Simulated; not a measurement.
# Quasiparticle gap of LaCuSeO (P4/nmm), part 2 of 3

How far does one-shot GW move the r2SCAN gap of LaCuSeO (P4/nmm)?

r2SCAN, then G0W0 on it, plane waves, PAW. Known limits of the many-body steps: finite bands, screening cutoff and k mesh; no spin-orbit coupling in G0W0; d shells not analysed.

So far. Step 2 (The r2SCAN band structure): Over mesh and path the gap is 1.889 eV, direct, at k = Γ.

In doubt: one-shot GW on d or f shells is unsure, so the values of those runs are not to be relied on.

### Step 3. G0W0 on the 4×4×2 mesh

G0W0 replaces the xc potential by a self-energy built once from the orbitals of the start. Levels are corrected in the window of bands that the input names, at points of the mesh.

This step: G0W0 on r2SCAN, plane waves, PAW; PAW set soft_1.

File input.yaml:

```yaml
crystal:
  lattice:
    - [4.06712, 0.0, 0.0]
    - [0.0, 4.06712, 0.0]
    - [0.0, 0.0, 8.7975]
  atoms:
    - { symbol: La, position: [0.5, 0.0, 0.1398] }
    - { symbol: La, position: [0.0, 0.5, 0.8602] }
    - { symbol: Cu, position: [0.5, 0.5, 0.5] }
    - { symbol: Cu, position: [0.0, 0.0, 0.5] }
    - { symbol: Se, position: [0.5, 0.0, 0.6698] }
    - { symbol: Se, position: [0.0, 0.5, 0.3302] }
    - { symbol: O, position: [0.5, 0.5, 0.0] }
    - { symbol: O, position: [0.0, 0.0, 0.0] }
kpoints:
  mp_grid: { grid: [4, 4, 2] }
hamiltonian:
  xc: r2scan
  pseudopotentials: { kind: paw, paw: { folder: soft_1 } }
scf:
  occupations: { method: fixed }
gw:
  n_empty_bands: 934
  ecut_chi: 200.0
  qp_bands: [v2, c2]
  qp_kpoints: band_edges
  screening: { model: contour_deformation }
```

Started as:

```sh
> dft run input.yaml --threads 2 --pin off --max-ram 92160MiB --backend cuda --events-out ev --progress --plain --runs-dir out --devices 1 --max-vram 13GiB
```

Numbers of over 12 decimals in the logs are rounded to 6 here.

Log:

```text
GPUs: using 1 of 1 available (devices: 1).
[...]
GPU FFT provider: cuFFT
GPU libraries: cuBLAS 13.8.2, cuFFT 12.4.0, cuSOLVER 12.3.4
Crystal: 8 atoms, lattice volume = 145.524 Å³
Basis set: ecut = 500 eV, 3729 PW (Γ), exchange–correlation on 120×120×288 points (64 copies of the dense FFT grid, shifted against one another)
Bands: 63, of which v1, the nominal top of the filled ones, is band 52 counted from 1 (51 counted from 0)
Symmetry: 16 space group operations
[...]
k-points: 12 of 32
[...]
GPU buffer pool allocated for 64800 grid points (all kernels)
[...]
SCF iter   1: F=—  HF=-37898.363892 eV  |F-HF|=—  |Δ(HF+E_count)|=         —  Δρ=4.88e-2  dr2=3.72e0  dr2_τ=6.30e-2  ethr=3.10e-3  ⟨swp⟩=5.1  Hψ=2365  notcnv=0  defer=47
[...]
SCF iter  12: F=-37898.241108 eV  HF=-37898.241108 eV  |F-HF|=1.99e-9  |Δ(HF+E_count)|=   1.73e-8  Δρ=1.97e-6  dr2=4.94e-9  dr2_τ=1.84e-10  ethr=6.75e-11  ⟨swp⟩=3.4  Hψ=1590  notcnv=0
SCF 1 converged in 12 iterations: F = -37898.241108 eV  dr2 = 4.94e-9
[...]
NSCF: frozen V_eff on 12 k-points
the band table was solved once the SCF had ended and its energy, with any forces and stress, was formed, with the checks that follow a solve (2885 applications of the Hamiltonian). They found nothing against the state; the energy, forces and stress were not computed again (output.eigenvalues in the input reference)
[...]
G₀W₀ screening: q 1/12
[... further progress lines ...]
SCF converged after 12 iterations
Free energy (F): -37898.241108 eV
[...]
Internal energy: -37898.241108 eV  (E = F + TS)
E sigma→0 (E₀):  -37898.241108 eV
Fermi energy:    11.608830 eV
[...]
--- Band table (eV; the first three rows and the last of 12) ---
  k-point 0: bands = [... 48 lower, 10.3046, 11.0790, 11.6088, 11.6088, 13.4986, 13.6478, 14.0498, 14.1650, ... 7 higher]
  k-point 1: bands = [... 48 lower, 10.3046, 10.6447, 11.5049, 11.5049, 13.5944, 13.9681, 14.1311, 14.1753, ... 7 higher]
  k-point 2: bands = [... 48 lower, 10.5616, 10.8674, 10.9502, 11.3855, 14.0500, 14.0553, 14.5997, 14.8464, ... 7 higher]
  k-point 11: bands = [... 48 lower, 9.7705, 9.7705, 10.4375, 10.4375, 14.5204, 14.5204, 14.8694, 14.8694, ... 7 higher]
--- G₀W₀: contour deformation, 7 samples at zero and on the imaginary axis and 1 off it, 32 q-points, 934 empty bands' worth ---
  eigenvalues of the whole cell's RPA ε∞ on this k-mesh (on a slab, of 1 + 4πα/V) = 5.9989, 7.5761, 7.5761; static W/v taken at q = 0 is 0.141084
  bands read: the sum over 986 bands ends inside a degenerate multiplet in 2 slots, whose members it reads at an even weight; the widest, k=0: bands 986 to 987 (counted from 1) at 1/2 each
  gw.qp_kpoints: band_edges: 12 of 12 stored k-points solved, in 2 passes; an edge of the gap read off the rows below is read off those points alone
    ik  band        ε_KS         Σx   Σc(E_QP)       V_xc       Z   E_QP_lin       E_QP  E_QP is
     0    51     11.6088   -32.4169     4.4975   -27.7032  0.7334    11.3917    11.3925  root
     0    52     11.6088   -32.4169     4.4975   -27.7032  0.7334    11.3917    11.3925  root
     0    53     13.4986   -12.7987    -4.4910   -18.1643  0.7770    14.3857    14.3732  root
     0    54     13.6478    -9.0479    -4.3221   -13.4744  0.7997    13.7524    13.7522  root
     1    51     11.5049   -32.6501     4.5692   -27.8746  0.7308    11.2978    11.2986  root
     1    52     11.5049   -32.6501     4.5692   -27.8746  0.7308    11.2978    11.2986  root
     1    53     13.5944   -10.0253    -5.3230   -16.3388  0.7806    14.6037    14.5850  root
     1    54     13.9681   -14.6991    -5.3467   -21.4659  0.7599    15.4350    15.3883  root
     2    51     10.9502   -31.6604     4.7421   -26.6803  0.7238    10.7110    10.7121  root
     2    52     11.3855   -32.3357     4.5696   -27.5645  0.7298    11.1831    11.1838  root
     2    53     14.0500   -13.6753    -5.0023   -19.8199  0.7658    15.2196    15.1923  root
     2    54     14.0553   -11.2899    -5.0005   -17.0892  0.7782    14.8655    14.8541  root
     3    51     11.0165   -34.4446     5.2945   -28.9752  0.7153    10.8409    10.8416  root
     3    52     11.2767   -32.7451     4.7205   -27.8210  0.7262    11.0724    11.0732  root
     3    53     14.0471   -11.5617    -4.9133   -17.2705  0.7773    14.8538    14.8425  root
     3    54     14.1220   -13.7966    -4.9655   -19.8928  0.7653    15.2793    15.2526  root
     4    51     10.9183   -34.4513     5.3581   -28.9063  0.7138    10.7307    10.7315  root
     4    52     10.9183   -34.4513     5.3581   -28.9063  0.7138    10.7307    10.7315  root
     4    53     14.0356   -11.5728    -4.7668   -17.0669  0.7792    14.7718    14.7629  root
     4    54     14.0356   -11.5728    -4.7668   -17.0669  0.7792    14.7718    14.7629  root
     5    51     10.9579   -34.5764     5.3482   -29.0520  0.7143    10.7811    10.7818  root
     5    52     10.9579   -34.5764     5.3482   -29.0520  0.7143    10.7811    10.7818  root
     5    53     14.0757   -11.7469    -4.8785   -17.4215  0.7777    14.8829    14.8718  root
     5    54     14.0757   -11.7469    -4.8785   -17.4215  0.7777    14.8829    14.8718  root
     6    51     10.7175   -34.6943     5.5795   -28.9187  0.7083    10.5204    10.5213  root
     6    52     10.9481   -35.9984     5.7011   -30.1179  0.7089    10.7680    10.7687  root
     6    53     14.2353   -11.7134    -4.7005   -17.1205  0.7770    14.9506    14.9419  root
     6    54     14.2589   -12.6047    -4.9374   -18.5367  0.7691    15.2733    15.2535  root
     7    51     10.7305   -33.6735     5.3557   -28.0979  0.7124    10.5094    10.5105  root
     7    52     11.0720   -35.5473     5.4851   -29.9024  0.7132    10.9117    10.9123  root
     7    53     14.1514   -11.2582    -4.9153   -16.9983  0.7758    14.9888    14.9761  root
     7    54     14.2619   -12.6075    -5.6877   -19.5279  0.7661    15.5290    15.4946  root
     8    51     10.7215   -39.7845     6.7653   -32.8885  0.6918    10.5905    10.5909  root
     8    52     10.7215   -39.7845     6.7653   -32.8885  0.6918    10.5905    10.5909  root
     8    53     14.0492   -11.6134    -4.2586   -16.3969  0.7837    14.5783    14.5741  root
     8    54     14.0492   -11.6134    -4.2586   -16.3969  0.7837    14.5783    14.5741  root
     9    51     10.6974   -40.2443     6.8840   -33.2384  0.6895    10.5751    10.5755  root
     9    52     10.6974   -40.2443     6.8840   -33.2384  0.6895    10.5751    10.5755  root
     9    53     14.3581   -13.8731    -5.7120   -20.9564  0.7575    15.7775    15.7294  root
     9    54     14.3581   -13.8731    -5.7120   -20.9564  0.7575    15.7775    15.7294  root
    10    51     10.4391   -45.5038     8.3234   -37.1319  0.6657    10.3906    10.3907  root
    10    52     10.4391   -45.5038     8.3234   -37.1319  0.6657    10.3906    10.3907  root
    10    53     14.2946   -13.0046    -3.9889   -17.5355  0.7786    14.8412    14.8367  root
    10    54     14.2946   -13.0046    -3.9889   -17.5355  0.7786    14.8412    14.8367  root
    11    51     10.4375   -45.5078     8.3273   -37.1319  0.6656    10.3888    10.3889  root
    11    52     10.4375   -45.5078     8.3273   -37.1319  0.6656    10.3888    10.3889  root
    11    53     14.5204   -14.2397    -5.0595   -20.4065  0.7610    15.6556    15.6277  root
    11    54     14.5204   -14.2397    -5.0595   -20.4065  0.7610    15.6556    15.6277  root
```

Wall time 2.9 min (1 × NVIDIA H100 80GB HBM3 (shared by 6 runs) with 2 threads of AMD EPYC 7R13 (Zen 3), shared host); peak memory 3.9 GiB.

Numbers from this step:

```
bands summed                                    : 986
RPA ε∞ on this mesh (eigenvalues)               : 5.999, 7.576, 7.576
plane waves in the screening matrix             : 945
q-points in the mesh                            : 32
G0W0 gap over the corrected points              : 2.360 eV
k of the valence top                            : 0, 0, 0
k of the conduction bottom                      : 0, 0, 0
starting gap on the mesh                        : 1.890 eV
Z at the valence top                            : 0.7334
Z at the conduction bottom                      : 0.7997
least direct G0W0 gap over the corrected points : 2.360 eV
```

Over all 12 irreducible mesh points the G0W0 gap is 2.360 eV, direct, at k = Γ. The r2SCAN gap of this run on the mesh is 1.890 eV. Other states bound it: the two that bound the G0W0 gap lie 2.039 eV apart in r2SCAN, so state for state the correction is 2.360 − 2.039 = +0.321 eV, while gap against gap it is 2.360 − 1.890 = +0.470 eV. The start of this run differs from the step before in mesh (6×6×4 and 4×4×2).

Labels follow the order of the start: v1 is the top filled band, c1 the lowest empty one; levels that stay degenerate share a row, the window can cut a multiplet, doubted levels are not marked in this list, bands outside the window were not corrected, and the list may be a part of the corrected levels. Levels before and after the correction, in eV, zero at the valence-band top of each column:

```
           conduction bottom  valence top
Kohn-Sham               1.89         0.00
     G0W0               2.36         0.00
```

```
             level  occupation  energy (eV)
Kohn-Sham  Γ v2-v1           2        0.000
Kohn-Sham     Γ c1           0        1.890
Kohn-Sham     Γ c2           0        2.039
     G0W0  Γ v2-v1           2        0.000
     G0W0     Γ c1           0        2.981
     G0W0     Γ c2           0        2.360
```

The parts of the quasiparticle energy for the two states that bound the G0W0 gap, in eV on the run's own scale (QP = start + Σx + Σc − Vxc, with Σc at the quasiparticle energy):

```
             edge  k  band   start       Σx      Σc      Vxc      Z      QP
      valence top  Γ    51  11.609  −32.417   4.497  −27.703  0.733  11.393
conduction bottom  Γ    54  13.648   −9.048  −4.322  −13.474  0.800  13.752
```

(Continued in part 3 of 3.)

[Paths, hosts, dates, memory and timing lines, banners, echoed tables and standing remarks are left out of the program output.]

[Logs are printed without paths, hosts, clocks, repeated set-up lines and the standing remarks that a program may print on its own settings, such as how far it seeks lower states.]

[Runs of the session that timed out or met a known fault of the program may be left out.]

[Cells called generated may have been cut or substituted from an entry of the Crystallography Open Database or the Materials Project.]

[Hosts, paths, dates, database ids (printed as entryN), source tags and the programs' standing remarks are cut or masked in the printed files.]

[Where an RPA ε∞ is given, it is that of the G0W0 mesh and is not shown converged in it. Names of k-points follow the symmetry that the program found, which can be lower than the space group named. Band edges on a path are those of the sampled points; other points can move an edge, and change direct to indirect where valleys lie close.]

[Hybrid gaps are those of their k-mesh and are not shown converged in it.]
